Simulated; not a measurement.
Computed results, one entry a study.

CdO (Monteponite, Fm-3m): the cell at rest. Symmetry: Fm-3m, No. 225, cubic system. Conventional cell: a = 4.726 Å, b = 4.726 Å, c = 4.726 Å, α = 90.00°, β = 90.00°, γ = 90.00°. Nearest to Cd lie 6 O at 2.36 Å. O has 6 Cd at 2.36 Å nearest. Farther neighbours and most contacts between anions are not listed. The calculation used DFT PBE+D3(BJ), scalar-relativistic, plane waves, PAW, with cutoff 420 eV, 16×16×16 k-mesh, Methfessel-Paxton occupations, smearing width 0.15 eV in one of its runs. The space group after relaxation (within 0.01 Å) is Fm-3m. The lattice constant a is 4.726 Å and the lattice constant b is 4.726 Å. The lattice constant c is 4.726 Å and the volume per atom is 13.2 Å³. It took 3 runs, 14 s in all on 4 threads of Arm Neoverse N1, shared host (the runs of this entry). The forces vanish by symmetry and the pressure is 0.003 GPa, within the tolerances set. The cell now holds 13.20 Å³/atom. The relaxation keeps the symmetry of its start, so it says nothing on stability against lower symmetry.

```
Cd O
1.0
     0.00000    2.36316    2.36316
     2.36316    0.00000    2.36316
     2.36316    2.36316    0.00000
Cd O
1 1
Direct
  0.00000 0.00000 0.00000
  0.50000 0.50000 0.50000
```

[Logs are printed without paths, hosts, clocks, repeated set-up lines and the standing remarks that a program may print on its own settings, such as how far it seeks lower states.]

[Hosts, paths, dates, database ids (printed as entryN), source tags and the programs' standing remarks are cut or masked in the printed files.]
